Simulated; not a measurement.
# Formation energy and levels of the self-interstitial Cl_i (6-fold void) in YWClO4 (C2/m)

Aim: at which Fermi levels does Cl_i (6-fold void) in YWClO4 (C2/m) change its charge? The model is a cell of 56 host atoms with 1 Cl put in.

Main program and level: unnamed code; place-levels on PBEsol runs: charge-transition levels and formation energies with image-charge correction and potential alignment at the atomic sites; PAW set soft_1.

## Step 1: Set-up

The cell holds 57 atoms: 8 Y, 8 W, 9 Cl and 32 O. Cell: a = 9.953 Å, b = 10.405 Å, c = 12.530 Å, α = 50.4°, β = 75.5°, γ = 75.9°. It derives from YWClO4 (space group C2/m). Nearest the centre at fractional (0.383, 0.613, 0.876): Cl57 at 0.00 Å, O56 at 2.58 Å, Cl18 at 2.59 Å, Cl22 at 2.59 Å, O29 at 2.65 Å, O28 at 2.68 Å, O49 at 2.75 Å, W16 at 2.94 Å.

Structure file:

```xyz
57
Lattice="-2.0590 7.2495 6.5019 8.1611 0.0000 6.4543 10.2201 7.2495 -0.0476" Properties=species:S:1:pos:R:3 pbc="T T T"
Y     7.1541    3.6247    2.4806
Y    12.2642    7.2495    2.4568
Y    10.2052    7.2495    8.9587
Y    15.3152   10.8742    8.9349
Y     1.0070    3.6247    3.9737
Y     6.1170    7.2495    3.9499
Y     4.0580    7.2495   10.4518
Y     9.1681   10.8742   10.4280
W     4.9354    3.6247    4.9435
W    10.0455    7.2495    4.9197
W     7.9865    7.2495   11.4216
W    13.0965   10.8742   11.3978
W     3.2257    3.6247    1.5107
W     8.3357    7.2495    1.4869
W     6.2767    7.2495    7.9888
W    11.3868   10.8742    7.9650
Cl    7.7050    3.6247    8.1773
Cl   12.8150    7.2495    8.1535
Cl    2.5949    7.2495    8.2011
Cl    7.7050   10.8742    8.1773
Cl    8.6172    3.6247    4.7313
Cl   13.7273    7.2495    4.7075
Cl    3.5072    7.2495    4.7551
Cl    8.6172   10.8742    4.7313
O     4.9336    3.6247    1.9818
O    10.0436    7.2495    1.9580
O     7.9847    7.2495    8.4599
O    13.0947   10.8742    8.4361
O     3.2275    3.6247    4.4725
O     8.3375    7.2495    4.4487
O     6.2785    7.2495   10.9506
O    11.3886   10.8742   10.9268
O     2.3377    2.2357    2.2216
O     7.4478    5.8605    2.1978
O     5.3888    5.8605    8.6997
O    10.4988    9.4852    8.6759
O     5.8234    5.0138    4.2326
O    10.9334    8.6385    4.2088
O     8.8744    8.6385   10.7107
O    13.9845   12.2633   10.6869
O     5.8234    2.2357    4.2326
O    10.9334    5.8605    4.2088
O     0.7133    5.8605    4.2564
O     5.8234    9.4852    4.2326
O    10.4988    5.0138    8.6759
O    15.6089    8.6385    8.6521
O     5.3888    8.6385    8.6997
O    10.4988   12.2633    8.6759
O     5.0524    3.6247    6.6967
O    10.1625    7.2495    6.6729
O    -0.0576    7.2495    6.7205
O     5.0524   10.8742    6.6967
O    11.2698    3.6247    6.2119
O    16.3798    7.2495    6.1881
O     6.1597    7.2495    6.2357
O    11.2698   10.8742    6.2119
Cl   13.1647    9.1285    6.4048
```

The host's dielectric constants go in as inputs: principal values (3.38, 3.65, 3.81) for the electrons alone, principal values (8.78, 8.84, 9.64) with the ions, computed on the host (DFPT, PBEsol).

The cell's shortest repeat is 10.0 Å.

## Step 2: The runs of each charge state

A transition level is the Fermi level at which two charge states cost the same, so each charge needs its own total energy, at its own relaxed structure.

Each atom starts 0.05 Å or so off its site in a random direction. Forces are taken at one point at (¼, ¼, ¼). The cell holds 1 electron more than the neutral one, with a uniform background that keeps it neutral on the whole.

The sampling was tested on the host first: at the k-points planned (1x1x1 shifted 0.25 0.25 0.25) its energy lies 0.000 eV an atom from the dense-mesh value, under the bound of 0.02 eV set for this test; that bounds the host's error, not the defect's.

One state's input; the others differ in charge, spin, start and seed, and in occupations where the table says so.

Contents of qm1.relax/input.yaml:

```yaml
crystal:
  lattice:
    - [-2.05898538, 7.24948739, 6.50188283]
    - [8.16109766, 0.0, 6.45428164]
    - [10.22008304, 7.24948739, -0.04760119]
  atoms:
    - { symbol: "Y", position: [0.05459901, 0.33261389, 0.44540099] }
    - { symbol: "Y", position: [0.05459901, 0.33261389, 0.94540099] }
    - { symbol: "Y", position: [0.55459901, 0.83261389, 0.44540099] }
    - { symbol: "Y", position: [0.55459901, 0.83261389, 0.94540099] }
    - { symbol: "Y", position: [0.44540099, 0.16738611, 0.05459901] }
    - { symbol: "Y", position: [0.44540099, 0.16738611, 0.55459901] }
    - { symbol: "Y", position: [0.94540099, 0.66738611, 0.05459901] }
    - { symbol: "Y", position: [0.94540099, 0.66738611, 0.55459901] }
    - { symbol: W, position: [0.31397809, 0.45100973, 0.18602191] }
    - { symbol: W, position: [0.31397809, 0.45100973, 0.68602191] }
    - { symbol: W, position: [0.81397809, 0.95100973, 0.18602191] }
    - { symbol: W, position: [0.81397809, 0.95100973, 0.68602191] }
    - { symbol: W, position: [0.18602191, 0.04899027, 0.31397809] }
    - { symbol: W, position: [0.18602191, 0.04899027, 0.81397809] }
    - { symbol: W, position: [0.68602191, 0.54899027, 0.31397809] }
    - { symbol: W, position: [0.68602191, 0.54899027, 0.81397809] }
    - { symbol: Cl, position: [0.37814622, 0.88691767, 0.12185378] }
    - { symbol: Cl, position: [0.37814622, 0.88691767, 0.62185378] }
    - { symbol: Cl, position: [0.87814622, 0.38691767, 0.12185378] }
    - { symbol: Cl, position: [0.87814622, 0.38691767, 0.62185378] }
    - { symbol: Cl, position: [0.12185378, 0.61308233, 0.37814622] }
    - { symbol: Cl, position: [0.12185378, 0.61308233, 0.87814622] }
    - { symbol: Cl, position: [0.62185378, 0.11308233, 0.37814622] }
    - { symbol: Cl, position: [0.62185378, 0.11308233, 0.87814622] }
    - { symbol: O, position: [0.13192193, 0.17686858, 0.36807807] }
    - { symbol: O, position: [0.13192193, 0.17686858, 0.86807807] }
    - { symbol: O, position: [0.63192193, 0.67686858, 0.36807807] }
    - { symbol: O, position: [0.63192193, 0.67686858, 0.86807807] }
    - { symbol: O, position: [0.36807807, 0.32313142, 0.13192193] }
    - { symbol: O, position: [0.36807807, 0.32313142, 0.63192193] }
    - { symbol: O, position: [0.86807807, 0.82313142, 0.13192193] }
    - { symbol: O, position: [0.86807807, 0.82313142, 0.63192193] }
    - { symbol: O, position: [0.17712709, 0.16674738, 0.13126949] }
    - { symbol: O, position: [0.17712709, 0.16674738, 0.63126949] }
    - { symbol: O, position: [0.67712709, 0.66674738, 0.13126949] }
    - { symbol: O, position: [0.67712709, 0.66674738, 0.63126949] }
    - { symbol: O, position: [0.32287291, 0.33325262, 0.36873051] }
    - { symbol: O, position: [0.32287291, 0.33325262, 0.86873051] }
    - { symbol: O, position: [0.82287291, 0.83325262, 0.36873051] }
    - { symbol: O, position: [0.82287291, 0.83325262, 0.86873051] }
    - { symbol: O, position: [0.13126949, 0.52485604, 0.17712709] }
    - { symbol: O, position: [0.13126949, 0.52485604, 0.67712709] }
    - { symbol: O, position: [0.63126949, 0.02485604, 0.17712709] }
    - { symbol: O, position: [0.63126949, 0.02485604, 0.67712709] }
    - { symbol: O, position: [0.36873051, 0.97514396, 0.32287291] }
    - { symbol: O, position: [0.36873051, 0.97514396, 0.82287291] }
    - { symbol: O, position: [0.86873051, 0.47514396, 0.32287291] }
    - { symbol: O, position: [0.86873051, 0.47514396, 0.82287291] }
    - { symbol: O, position: [0.41610313, 0.61900299, 0.08389687] }
    - { symbol: O, position: [0.41610313, 0.61900299, 0.58389687] }
    - { symbol: O, position: [0.91610313, 0.11900299, 0.08389687] }
    - { symbol: O, position: [0.91610313, 0.11900299, 0.58389687] }
    - { symbol: O, position: [0.08389687, 0.88099701, 0.41610313] }
    - { symbol: O, position: [0.08389687, 0.88099701, 0.91610313] }
    - { symbol: O, position: [0.58389687, 0.38099701, 0.41610313] }
    - { symbol: O, position: [0.58389687, 0.38099701, 0.91610313] }
  supercell: [1, 1, 1]
  defects:
    - { interstitial: { symbol: Cl, position: [0.383192, 0.61277, 0.876004] } }
total_charge: -1
basis:
  ecutwfc: 420
  xc_grid: 2
hamiltonian:
  xc: pbesol
  pseudopotentials: { kind: paw, paw: { folder: soft_1 }, xc_functional: pbe }
kpoints:
  mp_grid: { grid: [1, 1, 1], shift: [0.25, 0.25, 0.25] }
scf:
  occupations: { method: fixed }
  max_iter: 80
output:
  forces: true
  charged_corrections:
    epsilon: [[3.76, 0.0, 0.07], [0.0, 3.38, 0.0], [0.07, 0.0, 3.7]]
    static_epsilon: [[9.63, 0.0, -0.08], [0.0, 8.78, 0.0], [-0.08, 0.0, 8.85]]
relax:
  f_tol: 0.02
  max_steps: 80
  random_displacement: { amplitude: 0.05, seed: 665 }
checkpoint:
  write: "../qm1.relax.run"
  compress: false
  write_wavefunctions: true
  write_every: 100000
```

Launch:

```sh
dft run input.yaml --threads 4 --pin off --max-ram 7536MiB --backend cpu --events-out ev --progress --plain --runs-dir out
```

Defect states can disperse in a cell of this size, so the energy is taken again at a 2×2×2 shifted mesh, on the relaxed structure.

The run of this state that the levels use, under PBEsol:

Contents of qm1.point/input.yaml:

```yaml
crystal:
  checkpoint: "../qm1.relax.run"
  host: checkpoint
total_charge: -1
basis:
  ecutwfc: 420
  xc_grid: 2
hamiltonian:
  xc: pbesol
  pseudopotentials: { kind: paw, paw: { folder: soft_1 }, xc_functional: pbe }
kpoints:
  mp_grid: { grid: [2, 2, 2], shift: [0.5, 0.5, 0.5] }
scf:
  occupations: { method: fermi_dirac, width: 0.01 }
  max_iter: 80
output:
  forces: true
  eigenvalues: true
  charged_corrections:
    epsilon: [[3.76, 0.0, 0.07], [0.0, 3.38, 0.0], [0.07, 0.0, 3.7]]
    static_epsilon: [[9.63, 0.0, -0.08], [0.0, 8.78, 0.0], [-0.08, 0.0, 8.85]]
    defect_position: [0.383192, 0.61277, 0.876004]
  eigenstates: { localisation: true }
  populations: true
  band_densities: [{ bands: [v1, v1] }, { bands: [c1, c1] }]
  write_density: true
  write_potential: true
  volumetric_format: npy
checkpoint:
  read: "../qm1.relax.run"
  write: "../qm1.point.run"
  compress: false
  write_wavefunctions: false
  write_every: 100000
```

Relaxations under PBEsol at one point at (¼, ¼, ¼); times on 4 threads of Arm Neoverse V1, shared host:

| charge | moment (μB) | occupations | outcome | steps | largest displacement against the far atoms (Å) | time |
| --- | --- | --- | --- | --- | --- | --- |
| −1 | 0 | fixed | converged | 14 | 0.68 | 3.1 min |
| 0 | 1 | fixed | converged | 8 | 0.49 | 3.9 min |
| +1 | 0 | fixed | converged | 27 | 1.58 | 6 min |

Single points under PBEsol at a 2×2×2 shifted mesh; times on 4 threads of Arm Neoverse V1, shared host:

| charge | moment (μB) | occupations | outcome | time |
| --- | --- | --- | --- | --- |
| −1 | 0 | fermi-dirac | converged | 91 s |
| 0 | 1 | fermi-dirac | converged | 3.3 min |
| +1 | 0 | fermi-dirac | converged | 89 s |

Distances (Å) from Cl57 to the nearest atoms after relaxation with PBEsol:

| charge | moment (μB) | 1. | 2. | 3. | 4. | 5. | 6. |
| --- | --- | --- | --- | --- | --- | --- | --- |
| −1 | 0 | W 2.46 | O 2.79 | O 2.89 | O 3.00 | O 3.01 | Cl 3.04 |
| 0 | 1 | Cl 2.52 | W 2.66 | O 2.78 | O 2.88 | O 3.05 | O 3.10 |
| +1 | 0 | Cl 2.05 | O 2.54 | O 2.89 | O 3.04 | O 3.07 | W 3.10 |

## Step 3: Levels against the band edges, PBEsol

A charged cell interacts with its images and the background, and its potential has another zero than the host's. place-levels removes the first by a point-charge model, screened by the static dielectric constant since the ions have relaxed around the charge, and the second by comparing potentials at atoms far from the defect.

The host is a run of the defect-free crystal in the same cutoffs, grids and k-points, so that basis and sampling errors cancel in part in the differences. Its band edges come from a run of the primitive cell that searches the zone for them. The host is run in a cell of 28 atoms on a matching mesh. Chemical potentials are energies per atom of Cl (Cl2 molecule), run with the same functional and cutoff.

Contents of levels.point.yaml:

```yaml
host:
  run: host.point.run
  levels_from: { run: edges.point.run }
states: [qm1.point.run, q0_M1.point.run, qp1.point.run]
geometry_from:
  qm1.point.run: qm1.relax.run
  q0_M1.point.run: q0_M1.relax.run
  qp1.point.run: qp1.relax.run
  host.point.run: host.relax.run
chemical_potentials:
  Cl:
    energy: -1060.712045
    dataset: "<sha256 of the dataset>"
epsilon:
  - [3.76, 0.0, 0.07]
  - [0.0, 3.38, 0.0]
  - [0.07, 0.0, 3.7]
static_epsilon:
  - [9.63, 0.0, -0.08]
  - [0.0, 8.78, 0.0]
  - [-0.08, 0.0, 8.85]
vertical:
  - { from: qm1.point.run, to: qm1.point_neutral.run }
  - { from: qp1.point.run, to: qp1.point_neutral.run }
```

Launch:

```sh
dft place-levels levels.point.yaml -- --threads 4 --pin off --max-ram 7536MiB
```

Numbers of over 12 decimals in the logs are rounded to 6 here.

The log of the run:

```text
[... repeated set-up lines and file paths are left out, and long positions are rounded to six places ...]
(+1/0) 0.673 eV above the valence edge, 2.521 eV under the conduction edge
(0/-1) 0.921 eV above the valence edge, 2.274 eV under the conduction edge
formation energy of charge +1: +0.391 eV with the Fermi level at the valence edge
formation energy of charge 0: +1.064 eV with the Fermi level at the valence edge
formation energy of charge -1: +1.985 eV with the Fermi level at the valence edge
vertical -1 to 0: no energy, since no alignment is typed
  the change from vertical[0].from (qm1.point.run) to vertical[0].to (qm1.point_neutral.run): by its potential at epsilon [[3.76, 0, 0.07], [0, 3.38, 0], [0.07, 0, 3.7]] it stands at 0.294 0.604 0.916, with an rms radius of about 3.2 Å (2.2 1.3 1.9 Å across [...]
vertical +1 to 0: no energy, since no alignment is typed
  the change from vertical[1].from (qp1.point.run) to vertical[1].to (qp1.point_neutral.run): by its potential at epsilon [[3.76, 0, 0.07], [0, 3.38, 0], [0.07, 0, 3.7]] it stands at 0.327 0.857 0.681, with an rms radius of about 2.7 Å (1.6 1.3 1.6 Å across [...]
  edges by pbesol of host.levels_from (edges.point.run), its mesh sampled to repeats of 27.28 Å (the valence edge +0.086 eV and the conduction edge -0.087 eV from those of the host's own run), gap 3.195 eV; the host is sampled to repeats of 19.91 Å
  the defect's cells are sampled to repeats of 19.91 Å, like sampling
  charge +1: -139986.0790 eV with its correction of +0.407 eV, at epsilon [[9.63, 0, -0.08], [0, 8.78, 0], [-0.08, 0, 8.85]], aligned at sites: +0.1772 eV, mean over 28 atomic sites at or beyond 4.98 Å from the defect at [0.3832, 0.6128, 0.8760], with [...]
  charge 0: +0.000 eV for its dipole among its images, +0.081 omitted
  charge -1: -139974.1785 eV with its correction of -0.067 eV, at epsilon [[9.63, 0, -0.08], [0, 8.78, 0], [-0.08, 0, 8.85]], aligned at sites: +0.2967 eV, mean over 28 atomic sites at or beyond 4.98 Å from the defect at [0.3832, 0.6128, 0.8760], with [...]
  of states[2] (qp1.point.run): its alignment with the host at atomic sites is doubtful: a part of the defect, Cl at [0.2730, 0.9266, 0.5932], stands 3.14 Å off the defect's place or the host's site by it, at or past 2.97 Å (0.6 of the 4.98 Å from which on [...]
  of states[1] (q0_M1.point.run): the far atoms show a dipole or second moment of the defect's charge, for which the correction takes or leaves out 0.081 eV: further moments aren't read, and the relaxed atoms' own pattern can pass for one, so compare a larger [...]
  of states[0] (qm1.point.run): it parts from the run at its places by a charge that spreads by about 2.2 Å along one vector (1.7 Å or more is wide), by its potential at epsilon [[3.76, 0, 0.07], [0, 3.38, 0], [0.07, 0, 3.7]], taken for that of held ions (one [...]
  of vertical[0].from (qm1.point.run): its displacements don't fall off away from the defect: farther atoms stand 0.075 Å off the host's places. [...]
  vertical[0].to (qm1.point_neutral.run): levels filled in part (TS 0.007 eV): its energy is of no whole electron's
  of vertical[0].to (qm1.point_neutral.run): its displacements don't fall off away from the defect: farther atoms stand 0.075 Å off the host's places. [...]
  of vertical[1].from (qp1.point.run): its displacements don't fall off away from the defect: farther atoms stand 0.058 Å off the host's places. [...]
  of vertical[1].to (qp1.point_neutral.run): its displacements don't fall off away from the defect: farther atoms stand 0.058 Å off the host's places. [...]
```

Run time: 0.37 s. Hardware: 4 threads of Arm Neoverse V1, shared host.

Under PBEsol the gap is 3.19 eV, (+1/0) 0.67, (0/−1) 0.92 eV.

Levels between the charges placed, in eV above the valence top:

|  | gap (eV) | (+1/0) | (0/−1) |
| --- | --- | --- | --- |
| PBEsol | 3.19 | 0.67 | 0.92 |

Corrections by state:

| charge | moment (μB) | image terms and alignment (eV) | band filling (eV) | ε used | over the lowest of its charge, as the program ranks them, band filling apart (eV) |
| --- | --- | --- | --- | --- | --- |
| +1 | 0.0 | 0.407 | - | principal values (8.78, 8.84, 9.64) | 0.000 |
| 0 | 1.0 | 0.000 | - | - | 0.000 |
| −1 | 0.0 | -0.067 | - | principal values (8.78, 8.84, 9.64) | 0.000 |

The charged structures listed were also run neutral, and place-levels reads from each pair, by the potential or the spins, how wide the charge is by which they differ; that can be the carrier of either run.

| charge | rms radius (Å) | spread where it is widest against the cell (Å) | wide from (Å) | reading |
| --- | --- | --- | --- | --- |
| +1 | 2.7 | 1.63 | 1.66 | narrow |
| −1 | 3.2 | 2.21 | 1.66 | wide |

The neutral runs of these pairs need not share the spin of the lowest neutral state, and very wide values only mean spread over the cell.

From the program's caveats on the states, each cut to its opening words:

- charge +1: its alignment with the host at atomic sites is doubtful: a part of the defect, Cl at [0.2730, 0.9266, 0.5932], stands 3.14 Å off the defect's place or the [...]
- charge +1: its displacements don't fall off away from the defect: farther atoms stand 0.058 Å off the host's places
- charge 0 (1 μB): the far atoms show a dipole or second moment of the defect's charge, for which the correction takes or leaves out 0.081 eV: further moments aren't read, and [...]
- charge 0 (1 μB): its displacements don't fall off away from the defect: farther atoms stand 0.065 Å off the host's places
- charge −1: it parts from the run at its places by a charge that spreads by about 2.2 Å along one vector (1.7 Å or more is wide), by its potential at epsilon [[3.76, 0, [...]
- charge −1: the far atoms show a dipole or second moment of the defect's charge, for which the correction takes or leaves out 0.224 eV: further moments aren't read, and [...]
- charge −1: its displacements don't fall off away from the defect: farther atoms stand 0.075 Å off the host's places

(Part 1 of 2 ends here.)

[Logs are printed without paths, hosts, clocks, repeated set-up lines and the standing remarks that a program may print on its own settings, such as how far it seeks lower states.]

[Hosts, paths, dates, database ids (printed as entryN), source tags and the programs' standing remarks are cut or masked in the printed files.]

[Where a table of states has a column of steps, it counts the stored structures, which are thinned; the runs took as many ionic steps or more.]

[A defect's name tells the site on which it was built; relaxed atoms can leave that site.]

[For some hosts the program warned that the k-mesh of the response run may be too coarse for force constants and the static dielectric constant; such warnings are not shown here.]
